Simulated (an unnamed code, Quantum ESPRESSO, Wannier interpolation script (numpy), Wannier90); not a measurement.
## Ti2Ag: intrinsic spin Hall effect

Aim: the intrinsic spin Hall conductivity of Ti2Ag and its change with filling.

Calculated with the unnamed code; PBE, plane waves, spinors with spin–orbit coupling; Wannier interpolation.

Report form: the programs' logs are mostly left out.

**1. The starting structure**

The structure is tetragonal, space group I4/mmm (No. 139). The conventional cell has a = 2.945 Å, b = 2.945 Å, c = 11.824 Å, α = 90.00°, β = 90.00°, γ = 90.00°. Ti has 8 Ti at 2.79 to 2.95 Å and 4 Ag at 2.91 Å nearest. Nearest to Ag lie 8 Ti at 2.91 Å and 4 Ag at 2.95 Å. Farther neighbours are not listed.

The cell is taken from the Materials Project. The cell comes from a database of computed structures and need not be a phase that has been made.

**2. Self-consistent run**

A spin Hall current needs spin–orbit coupling here, so the states are spinors from the start. The run fixes the density and the energy scale for the windows of the Wannier step. A path through the zone is solved too, as a test for the model.

input.yaml

```yaml
crystal:
  lattice:
    - [-1.47266412, 1.47266412, 5.91195787]
    - [1.47266412, -1.47266412, 5.91195787]
    - [1.47266412, 1.47266412, -5.91195787]
  atoms:
    - { symbol: Ti, position: [0.32848938, 0.32848938, 0.0] }
    - { symbol: Ti, position: [0.67151062, 0.67151062, 0.0] }
    - { symbol: Ag, position: [0.0, 0.0, 0.0] }
kpoints:
  mp_grid: { grid: [10, 10, 10] }
  band_path:
    path:
      - [0.0, 0.0, 0.0]
      - [0.0, 0.0, 0.5]
      - [0.25, 0.25, 0.25]
      - [0.0, 0.5, 0.0]
      - [0.0, 0.0, 0.0]
      - [0.5, 0.5, -0.5]
    npoints: 15
scf:
  occupations: { method: fermi_dirac, width: 0.05 }
  n_extra_bands: 37
  max_iter: 120
hamiltonian:
  xc: pbe
  pseudopotentials: { kind: nc_fr }
magnetization:
  noncollinear: true
  spin_orbit: true
basis:
  ecutwfc: 910.0
output:
  write_bands: true
  eigenvalues: true
checkpoint:
  write: ck
```

Launch:

```bash
$ dft run input.yaml --threads 4 --pin off --max-ram 9216MiB --backend cpu --events-out ev --progress --plain --runs-dir out
```

The job ended after 85 s (4 threads of Arm Neoverse V1, shared host; peak memory 1.6 GiB).

Numbers from this step:

* Fermi energy: 15.09 eV

The electronic bands at the labelled points (eV, zero at the Fermi level; # counts the bands kept):

```csv
point,#17,#18,#19,#20,#21,#22,#23,#24
Γ,-1.52,-1.52,0.31,0.31,0.76,0.76,1.16,1.16
0.53 of the way,-0.81,-0.81,0.53,0.53,0.64,0.64,0.67,0.67
X,-0.87,-0.87,-0.16,-0.16,1.81,1.81,2.27,2.27
0.47 of the way,-1.03,-1.03,0.08,0.08,1.32,1.32,2.34,2.34
P,-1.28,-1.28,0.60,0.60,0.68,0.68,2.35,2.35
0.53 of the way,-1.09,-1.09,-0.59,-0.59,0.45,0.45,1.17,1.17
N,-0.96,-0.96,-0.04,-0.04,0.45,0.45,0.46,0.46
0.47 of the way,-0.98,-0.98,0.07,0.07,0.81,0.81,0.98,0.98
Γ,-1.52,-1.52,0.31,0.31,0.76,0.76,1.16,1.16
0.53 of the way,-1.29,-1.29,0.23,0.23,1.01,1.01,1.04,1.04
M,-1.19,-1.19,0.16,0.16,0.92,0.92,0.94,0.94
```

The run, held to time reversal, converged; its Fermi energy lies at 15.09 eV on this program's zero.

The cutoff lies under the one recommended for these potentials, to save time; total energies need not be converged at it.

**3. The Wannier set**

Hall sums need up to millions of k-points, far too many to solve directly. Wannier functions carry the Hamiltonian from a coarse mesh to any point. States in the frozen window are kept exactly on the mesh, and the wide outer window gives the s and p orbitals states to project on.

Trial orbitals: Ti 4s, Ti 4p, Ti 3d, Ag 5s, Ag 5p and Ag 4d (54 spinor functions). The windows are counted from the Fermi energy of the run before: outer to 37.5 eV above it, frozen to 3.0 eV.

input.yaml, the sections that differ from step 2:

```yaml
kpoints:
  mp_grid: { grid: [10, 10, 10] }
checkpoint:
  read: ck
  post_process_only: true
output:
  wannier:
    kmesh: [7, 7, 7]
    projections:
      - { species: Ti, l: s, shell: 4 }
      - { species: Ti, l: p, shell: 4 }
      - { species: Ti, l: d, shell: 3 }
      - { species: Ag, l: s, shell: 5 }
      - { species: Ag, l: p, shell: 5 }
      - { species: Ag, l: d, shell: 4 }
    seedname: w
    disentanglement: { window: [7.81, 52.58], frozen_window: [7.81, 18.09] }
# crystal, scf, hamiltonian, magnetization, basis: as in step 2
```

Run time: 3.6 min. Hardware: 4 threads; peak memory 5.4 GiB.

The run ended with an error.

The program's message: “Error: memory limit exceeded: the `pass consumer` phase needs 9.75 GiB against the run's memory maximum of 9.00 GiB; largest carriers: wannier assembly 8.35 GiB, wavefunctions 0.94 GiB, unmodelled-tai …”

The step ended without the program's own results. The step is repeated with the windows moved.

**4. Overlaps and projections**

The Wannier step is made anew for this run.

Trial orbitals: Ti 4s, Ti 4p, Ti 3d, Ag 5s, Ag 5p and Ag 4d (54 spinor functions). The windows are counted from the Fermi energy of the run before: outer to 40.6 eV above it, frozen to 2.6 eV.

Edit input.yaml of step 3 so:

```diff
@@ -37,2 +37,2 @@
     seedname: w
-    disentanglement: { window: [7.81, 52.58], frozen_window: [7.81, 18.09] }
+    disentanglement: { window: [7.81, 55.68], frozen_window: [7.81, 17.69] }
```

Run time: 3.6 min. Hardware: 4 threads; peak memory 5.4 GiB.

The run ended with an error.

The program's message: “Error: memory limit exceeded: the `pass consumer` phase needs 9.75 GiB against the run's memory maximum of 9.00 GiB; largest carriers: wannier assembly 8.35 GiB, wavefunctions 0.94 GiB, unmodelled-tai …”

The step ended without the program's own results.

**5. What came out**

```
Hall conductivities : none obtained
```

**Reading.** No Hall value is taken from this chain: it ended before the sums over the zone.

[Logs and program files are shortened in this print: banners, set-up blocks, solver, clock and traceback lines can be left out without a mark of their own.]

[Logs are printed without paths, hosts, clocks, repeated set-up lines and the standing remarks that a program may print on its own settings, such as how far it seeks lower states.]

[Hosts, paths, dates, database ids (printed as entryN), source tags and the programs' standing remarks are cut or masked in the printed files.]

[Where a cell is said to come from a database of computed structures, the database is the Materials Project.]

[Lattice constants of own cells that a recipe calls measured were typed without a cited source.]

[This study's Quantum ESPRESSO runs used version 7.5.]
